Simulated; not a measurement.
# LaNi3 (R-3m): relaxation for a chemical potential

A reference phase for chemical potentials: LaNi3 (R-3m).

Calculated with an electronic-structure code; plane-wave PAW DFT, PBEsol; relaxation of a reference phase for chemical potentials; PAW set soft_1.

### 1. The starting structure

It takes space group R-3m (No. 166, trigonal). The conventional cell has a = 5.003 Å, b = 5.003 Å, c = 24.869 Å, α = 90.00°, β = 90.00°, γ = 120.00°. La has 12 Ni at 2.88 to 3.21 Å and 3 La at 3.22 Å nearest. Nearest to La lie 18 Ni at 2.89 to 3.20 Å. Ni has 7 Ni at 2.45 to 2.58 Å and 5 La at 2.88 to 3.21 Å nearest. Nearest to Ni lie 6 Ni at 2.58 Å and 6 La at 2.98 Å. Nearest to Ni lie 9 Ni at 2.45 to 2.89 Å and 3 La at 2.89 Å. Farther neighbours are not listed.

### 2. Reference phase

Lattice and positions are set free, within the symmetry that the program keeps.

File pbesol/input.yaml:

```yaml
crystal:
  lattice:
    - [2.5017172, 1.4443671, 8.2896161]
    - [-2.5017172, 1.4443671, 8.2896161]
    - [0.0, -2.8887342, 8.2896161]
  atoms:
    - { symbol: La, position: [0.86211004, 0.86211004, 0.86211004] }
    - { symbol: La, position: [0.13788996, 0.13788996, 0.13788996] }
    - { symbol: La, position: [1.0, 0.0, 0.0] }
    - { symbol: Ni, position: [0.42069087, 0.91731793, 0.42069087] }
    - { symbol: Ni, position: [0.42069087, 0.42069087, 0.91731793] }
    - { symbol: Ni, position: [0.91731793, 0.42069087, 0.42069087] }
    - { symbol: Ni, position: [0.5, 0.5, 0.5] }
    - { symbol: Ni, position: [0.33211934, 0.33211934, 0.33211934] }
    - { symbol: Ni, position: [0.66788066, 0.66788066, 0.66788066] }
    - { symbol: Ni, position: [0.57930913, 0.57930913, 0.08268207] }
    - { symbol: Ni, position: [0.57930913, 0.08268207, 0.57930913] }
    - { symbol: Ni, position: [0.08268207, 0.57930913, 0.57930913] }
basis:
  ecutwfc: 420
  xc_grid: 2
hamiltonian:
  xc: pbesol
  pseudopotentials: { kind: paw, paw: { folder: soft_1 }, xc_functional: pbe }
kpoints:
  mp_grid: { grid: [9, 9, 9] }
scf:
  occupations: { method: fermi_dirac, width: 0.05 }
  max_iter: 150
output:
  forces: true
  stress: true
relax:
  f_tol: 0.01
  max_steps: 60
  cell: {}
checkpoint:
  write: "../pbesol.run"
  compress: false
  write_wavefunctions: false
  write_every: 100000
```

The run is started by

```bash
$ dft run input.yaml --threads 4 --pin off --max-ram 6594MiB --backend cpu --events-out ev --progress --plain --runs-dir out
```

Numbers of over 12 decimals in the logs are rounded to 6 here.

What it wrote:

```text
[... repeated set-up lines and file paths are left out, and long positions are rounded to six places ...]
basis.fft_grid_basis auto: the FFT boxes are laid along the combinations [[1, 0, -1], [0, 1, -1], [0, 0, 1]] of the cell's own vectors, 5.003, 5.003 and 8.779 Å long. The dense box has 36×36×60 points. [...]
Engine: dft, aarch64-unknown-linux-gnu
Pseudopotentials: kind: paw
Pseudopotential: La, paw, valence charge 11, recommended cutoff 420 eV (normal), soft_1/La.paw
Pseudopotential: Ni, paw, valence charge 18, recommended cutoff 420 eV (normal), soft_1/Ni.paw
Functional definition: PBEsol
  exchange = pbesol_x
  correlation = pbesol_c
Crystal: 12 atoms, lattice volume = 179.722 Å³
Basis set: ecut = 420 eV, 3543 PW (Γ), FFT grids on a1−a3, a2−a3, a3, exchange–correlation on 72×72×120 points (8 copies of the dense FFT grid, shifted against one another)
Bands: 117, of which v1, the nominal top of the filled ones, is band 98 counted from 1 (97 counted from 0)
Symmetry: 12 space group operations
Space group: R-3m (ITA 166), of the structure as read, at distance tolerance 5.6e-5 Å
k-points: 85 of 729
Non-local potential: La, projectors of the file, l = 0: 3, l = 1: 2, l = 2: 2, l = 3: 3
Non-local potential: Ni, projectors of the file, l = 0: 3, l = 1: 2, l = 2: 3, l = 3: 1
PAW form: soft (Blöchl's): semilocal exchange-correlation on the pseudo side does not see the compensation charge
PAW frozen core: La, regenerated for the run's functional, and the local potential with it (the file was generated under x = pbe(κ = 0.804, μ = 0.219515), c = pbe(β = 0.066725))
PAW frozen core: Ni, regenerated for the run's functional, and the local potential with it (the file was generated under x = pbe(κ = 0.804, μ = 0.219515), c = pbe(β = 0.066725))
PAW one-centre angular grid: La, 590 points (default); XC on 64 Gauss nodes
PAW one-centre angular grid: Ni, 590 points (default); XC on 64 Gauss nodes
Initial density: superposition of atomic densities (chi_scale 0.1, normalization cell, long waves kept (reshape's long-wave potential 0.15 eV rms))
Initial wavefunctions: pseudopotential atomic-orbital guess
Functional: x = pbesol(κ = 0.804, μ = 0.123457), c = pbesol(β = 0.046)
SCF iter   1: F=—  HF=-70739.850558 eV  |F-HF|=—  |Δ(HF+E_count)|=         —  Δρ=2.62e-1  dr2=2.18e2  ethr=3.10e-3  ⟨swp⟩=4.1  Hψ=39059  notcnv=0
preconditioner: auto → Kerker (q_TF=auto, 2.766 Å⁻¹)  [metal: Δε(μ)=0.001 eV  Ē_g=5.402 eV  σ=0.050 eV  W_gap=0.00  n_scr=60 (ndim 8)  ℏωp=30.0 eV  f_vac=0.000  D(μ)=22.82/eV (n_scr^D=336)]
SCF iter   2: F=—  HF=-70734.758408 eV  |F-HF|=—  |Δ(HF+E_count)|=    5.09e0  Δρ=8.83e-2  dr2=3.98e1  ethr=3.10e-3  ⟨swp⟩=3.0  Hψ=18112  notcnv=0
SCF iter   3: F=—  HF=-70733.587352 eV  |F-HF|=—  |Δ(HF+E_count)|=    1.17e0  Δρ=4.03e-2  dr2=9.31e0  ethr=3.10e-3  ⟨swp⟩=3.6  Hψ=18455  notcnv=0  defer=51
SCF iter   4: F=—  HF=-70733.188771 eV  |F-HF|=—  |Δ(HF+E_count)|=   3.99e-1  Δρ=1.65e-2  dr2=1.07e0  ethr=3.10e-3  ⟨swp⟩=3.3  Hψ=16418  notcnv=0  defer=415
SCF iter   5: F=—  HF=-70733.080781 eV  |F-HF|=—  |Δ(HF+E_count)|=   1.08e-1  Δρ=3.79e-3  dr2=2.29e-2  ethr=5.50e-4  ⟨swp⟩=4.5  Hψ=15882  notcnv=0  defer=573
SCF iter   6: F=—  HF=-70733.086599 eV  |F-HF|=—  |Δ(HF+E_count)|=   5.82e-3  Δρ=2.51e-3  dr2=1.15e-2  ethr=1.18e-5  ⟨swp⟩=2.4  Hψ=20078  notcnv=0  defer=655
SCF iter   7: F=—  HF=-70733.086182 eV  |F-HF|=—  |Δ(HF+E_count)|=   4.17e-4  Δρ=1.44e-3  dr2=5.44e-3  ethr=5.90e-6  ⟨swp⟩=1.8  Hψ=9787  notcnv=0  defer=658
SCF iter   8: F=—  HF=-70733.085802 eV  |F-HF|=—  |Δ(HF+E_count)|=   3.80e-4  Δρ=6.09e-4  dr2=1.31e-3  ethr=2.79e-6  ⟨swp⟩=1.4  Hψ=9392  notcnv=0  defer=658
SCF iter   9: F=—  HF=-70733.085703 eV  |F-HF|=—  |Δ(HF+E_count)|=   9.89e-5  Δρ=1.56e-4  dr2=5.28e-5  ethr=6.71e-7  ⟨swp⟩=2.2  Hψ=15106  notcnv=0  defer=658
SCF iter  10: F=—  HF=-70733.085553 eV  |F-HF|=—  |Δ(HF+E_count)|=   1.50e-4  Δρ=4.30e-5  dr2=4.54e-6  ethr=2.71e-8  ⟨swp⟩=2.3  Hψ=16761  notcnv=0  defer=658
SCF iter  11: F=—  HF=-70733.085553 eV  |F-HF|=—  |Δ(HF+E_count)|=   1.05e-7  Δρ=1.30e-5  dr2=5.55e-7  ethr=2.33e-9  ⟨swp⟩=1.8  Hψ=9776  notcnv=0  defer=658
SCF iter  12: F=—  HF=-70733.085553 eV  |F-HF|=—  |Δ(HF+E_count)|=   6.17e-8  Δρ=9.25e-6  dr2=1.36e-7  ethr=5.13e-11  ⟨swp⟩=5.8  Hψ=39828  notcnv=0
SCF iter  13: F=-70733.085553 eV  HF=-70733.085553 eV  |F-HF|=3.64e-9  |Δ(HF+E_count)|=   9.87e-9  Δρ=1.05e-6  dr2=3.38e-9  ethr=5.13e-11  ⟨swp⟩=4.1  Hψ=31392  notcnv=0
SCF 1 converged in 13 iterations: F = -70733.085553 eV  dr2 = 3.38e-9
  greatest PAW one-centre occupation: 1.001 electrons in one spin orbital (limit 2), on the Ni atom at site 8 (counted from 0), in its partial waves of l = 1
relax step   1: F+E_penalty+E_count = -70733.08555296 eV  Δ(F+E_penalty+E_count) = +0.000e0 eV  max|allowed force component| = 3.605e-2 eV/Å  Δτ_max = 0.0000 Å  P = -2.842 GPa  Ω = 179.722 Å³  (13 SCF iters, dr2 threshold 1.00e-7 eV, accepted)
[... the SCF cycles and remarks between the steps are left out from here to the last step ...]
relax step   2: F+E_penalty+E_count = -70733.12150472 eV  Δ(F+E_penalty+E_count) = -3.595e-2 eV  max|allowed force component| = 1.348e-1 eV/Å  Δτ_max = 0.0299 Å  P = +0.088 GPa  Ω = 175.431 Å³  energy of the carried Pulay correction = +1.180e-3 eV  (8 SCF iters, dr2 threshold 1.20e-6 eV, accepted)
relax step   3: F+E_penalty+E_count = -70733.12365186 eV  Δ(F+E_penalty+E_count) = -2.147e-3 eV  max|allowed force component| = 9.009e-2 eV/Å  Δτ_max = 0.0351 Å  P = +0.140 GPa  Ω = 175.458 Å³  energy of the carried Pulay correction = +1.172e-3 eV  (7 SCF iters, dr2 threshold 1.14e-6 eV, accepted)
relax step   4: F+E_penalty+E_count = -70733.12511781 eV  Δ(F+E_penalty+E_count) = -1.466e-3 eV  max|allowed force component| = 8.151e-3 eV/Å  Δτ_max = 0.0141 Å  P = +0.029 GPa  Ω = 175.588 Å³  energy of the carried Pulay correction = +1.136e-3 eV  (6 SCF iters, dr2 threshold 5.07e-7 eV, accepted)
relax step   5: F+E_penalty+E_count = -70733.12513047 eV  Δ(F+E_penalty+E_count) = -1.265e-5 eV  max|allowed force component| = 3.513e-4 eV/Å  Δτ_max = 0.0010 Å  P = +0.000 GPa  Ω = 175.624 Å³  energy of the carried Pulay correction = +1.126e-3 eV  (6 SCF iters, dr2 threshold 9.87e-9 eV, accepted)
Initial wavefunctions: pseudopotential atomic-orbital guess (no wavefunctions were taken with the density)
iter 1 solved again at ethr=3.02e-8 eV; its pass at ethr=3.10e-3 eV (dr2=5.89e-5 eV) is discarded
SCF iter   1: F=—  HF=-70733.124143 eV  |F-HF|=—  |Δ(HF+E_count)|=         —  Δρ=2.88e-5  dr2=3.52e-7  ethr=3.02e-8  ⟨swp⟩=4.0  Hψ=71248  notcnv=0
SCF iter   2: F=—  HF=-70733.123972 eV  |F-HF|=—  |Δ(HF+E_count)|=   1.72e-4  Δρ=3.24e-5  dr2=1.15e-6  ethr=1.81e-10  ⟨swp⟩=3.0  Hψ=20105  notcnv=0
SCF iter   3: F=—  HF=-70733.123971 eV  |F-HF|=—  |Δ(HF+E_count)|=   2.24e-7  Δρ=5.24e-6  dr2=1.19e-8  ethr=1.81e-10  ⟨swp⟩=2.6  Hψ=17658  notcnv=0
SCF iter   4: F=—  HF=-70733.123971 eV  |F-HF|=—  |Δ(HF+E_count)|=  4.80e-10  Δρ=2.23e-6  dr2=7.49e-9  ethr=6.11e-12  ⟨swp⟩=2.3  Hψ=18594  notcnv=0
SCF iter   5: F=—  HF=-70733.123971 eV  |F-HF|=—  |Δ(HF+E_count)|=   3.01e-9  Δρ=1.86e-6  dr2=5.15e-9  ethr=3.84e-12  ⟨swp⟩=2.7  Hψ=17953  notcnv=0
SCF iter   6: F=—  HF=-70733.123971 eV  |F-HF|=—  |Δ(HF+E_count)|=  1.16e-10  Δρ=6.40e-7  dr2=6.66e-10  ethr=2.64e-12  ⟨swp⟩=1.2  Hψ=10932  notcnv=0
SCF iter   7: F=-70733.123971 eV  HF=-70733.123971 eV  |F-HF|=8.73e-11  |Δ(HF+E_count)|=  4.37e-11  Δρ=1.04e-7  dr2=2.52e-11  ethr=1.00e-12  ⟨swp⟩=4.0  Hψ=37840  notcnv=0
SCF 6 converged in 7 iterations: F = -70733.123971 eV  dr2 = 2.52e-11
relax step   6: F+E_penalty+E_count = -70733.12397137 eV  Δ(F+E_penalty+E_count) = +1.159e-3 eV  max|allowed force component| = 3.542e-4 eV/Å  Δτ_max = 0.0000 Å  P = +0.006 GPa  Ω = 175.624 Å³  stress off target by 7.65e-3 GPa  SCF on the basis re-selected at this cell (its energy is not comparable with the rows above)  (7 SCF iters)
basis re-selected at this cell: Δ(F+E_penalty+E_count) = +1.159e-3 eV, ΔP = +0.006 GPa vs the last step (what re-selecting the basis moved, of the pressure what is left beyond the Pulay correction that the steps carried, after the strain that the cell walked [...]
SCF converged after 7 iterations
Free energy (F): -70733.123971 eV
Harris-Foulkes:  -70733.123971 eV  (|F-HF|=8.73e-11)
Internal energy: -70733.033060 eV  (E = F + TS)
E sigma→0 (E₀):  -70733.078516 eV
Entropy (-TS):   -0.090911 eV (-7.576 meV/atom)
Fermi energy:    16.927973 eV
--- Per-component energies (eV) ---
  E_band       = -2636.677025
  E_kinetic    = 3651.461294
  E_local      = -32995.827901  (includes V_loc(G=0)·N_el)
  E_nonlocal   = -762.369502
  E_hartree    = 17424.111982
  E_xc         = -1443.288981
  E_vxc        = -1753.444597  (∫ρ·V_xc dr)
  E_paw        = -30600.799625  (= ΣΔE_a)
  E_vpaw       = -5624.727281  (= ΣTr[D̂ρ^β])
  E_aug_tail   = 0.008084  (compensation charges beyond the density's cutoff)
  E_ewald      = -26008.611123
  E_core_change = 2.282712  (= ΣΔE_core)
  E_smearing   = -0.090911  (= −TS)
  E_closure    = -0.000000  (closes the sum)
  Σ components = -70733.123971   (vs F -70733.123971, Δ=0.00e0)
--- Forces (eV/Å), atoms counted from 1 ---
  atom   1  La    -0.00000000    -0.00000000     0.00022879
  atom   2  La     0.00000000     0.00000000    -0.00022879
  atom   3  La     0.00000000     0.00000000     0.00000000
  atom   4  Ni    -0.00008412     0.00004857     0.00000359
  atom   5  Ni     0.00000000    -0.00009714     0.00000359
  atom   6  Ni     0.00008412     0.00004857     0.00000359
  atom   7  Ni    -0.00000000     0.00000000    -0.00000000
  atom   8  Ni    -0.00000000    -0.00000000    -0.00035417
  atom   9  Ni     0.00000000     0.00000000     0.00035417
  atom  10  Ni    -0.00000000     0.00009714    -0.00000359
  atom  11  Ni     0.00008412    -0.00004857    -0.00000359
  atom  12  Ni    -0.00008412    -0.00004857    -0.00000359
  max |Σ_I F_I| component: 1.01e-17 eV/Å
--- Stress (GPa, compression-positive) ---
        0.005489      -0.000000      -0.000000
       -0.000000       0.005489      -0.000000
       -0.000000      -0.000000       0.007648
  P = ⅓ Tr σ = 0.0062 GPa (0.062 kbar)
--- Relaxed structure (5 steps of the walk, 5 accepted, 1 SCFs on fresh bases) ---
  F+E_penalty+E_count = -70733.12397137 eV   max|allowed force component| = 3.542e-4 eV/Å   (the final SCF, on the basis selected at the relaxed cell)
  cell:  # Å, volume = 175.6237 Å³
    - [2.485187, 1.434823, 8.208699]
    - [-2.485187, 1.434823, 8.208699]
    - [0, -2.869646, 8.208699]
  atoms:
    - { symbol: La, position: [0.861756, 0.861756, 0.861756] }
    - { symbol: La, position: [0.138244, 0.138244, 0.138244] }
    - { symbol: La, position: [1.0, -5.551115123125783e-17, 0.0] }
    - { symbol: Ni, position: [0.419926, 0.917836, 0.419926] }
    - { symbol: Ni, position: [0.419926, 0.419926, 0.917836] }
    - { symbol: Ni, position: [0.917836, 0.419926, 0.419926] }
    - { symbol: Ni, position: [0.500000, 0.500000, 0.500000] }
    - { symbol: Ni, position: [0.332422, 0.332422, 0.332422] }
    - { symbol: Ni, position: [0.667578, 0.667578, 0.667578] }
    - { symbol: Ni, position: [0.580074, 0.580074, 0.082164] }
    - { symbol: Ni, position: [0.580074, 0.082164, 0.580074] }
    - { symbol: Ni, position: [0.082164, 0.580074, 0.580074] }
```

Wall time 3 min (4 threads of Arm Neoverse V1, shared host); peak memory 1.7 GiB; 12 min of CPU time.

This run has no spin polarisation, although Ni can carry a moment.

Relaxation path:

```tsv
step	energy less that of the first step (eV)	largest force component (eV/Å)	pressure (GPa)	volume (Å³)
1	0.0000	0.0361	-2.84	179.72
2	-0.0360	0.1348	0.09	175.43
3	-0.0381	0.0901	0.14	175.46
4	-0.0396	0.0082	0.03	175.59
5	-0.0396	0.0004	0.00	175.62
6*	-0.0384	0.0004	0.01	175.62
```

Relaxation steps marked * repeat the geometry before them on a plane-wave basis chosen anew for their cell, so energy and pressure can jump there.

The run keeps the 12 symmetry operations that it works with, so distortions that break them were not tested.

```tsv
conventional cell, symmetrised	before	after	change
a (Å)	5.003	4.970	-0.7 %
b (Å)	5.003	4.970	-0.7 %
c (Å)	24.869	24.626	-1.0 %
volume (Å³/atom)	14.98	14.64	-2.3 %
```

The relaxed structure:

```xyz
12
Lattice="2.4852 1.4348 8.2087 -2.4852 1.4348 8.2087 0.0000 -2.8696 8.2087" Properties=species:S:1:pos:R:3 pbc="T T T"
La    0.0000    0.0000   21.2217
La    0.0000    0.0000    3.4044
La    2.4852    1.4348    8.2087
Ni   -1.2374    0.7144   14.4283
Ni    0.0000   -1.4288   14.4283
Ni    1.2374    0.7144   14.4283
Ni    0.0000    0.0000   12.3130
Ni    0.0000    0.0000    8.1863
Ni    0.0000    0.0000   16.4398
Ni    0.0000    1.4288   10.1978
Ni    1.2374   -0.7144   10.1978
Ni   -1.2374   -0.7144   10.1978
```

This step gave:

```yaml
energy_per_atom_on_the_program_s_zero: -5894.4232 eV
```

The relaxation ends with a largest force component of 3.5e-4 eV/Å and a pressure of 0.01 GPa.

### 3. Summary of results

| Property | Result |
| --- | --- |
| formation energy from La (dhcp) and Ni (fcc) | -0.322 eV/atom |
| volume per atom, start and end | 14.98 and 14.64 Å³ |
| cell vectors at the end, lengths | 8.696, 8.696, 8.696 Å |

What this shows: The cell shrank by 2.3 % in volume. First to last step the energy falls by 0.038 eV, across changes of basis; the largest move, 0.009 Å, is that of Ni5 and 5 other atoms alike. The energy per atom is on the program's own zero and has a meaning only in differences between runs alike.

[Logs are printed without paths, hosts, clocks, repeated set-up lines and the standing remarks that a program may print on its own settings, such as how far it seeks lower states.]

[Elemental Th, Pa, Ac and Ra were run at their measured lattice, without relaxation.]

[Hosts, paths, dates, database ids (printed as entryN), source tags and the programs' standing remarks are cut or masked in the printed files.]
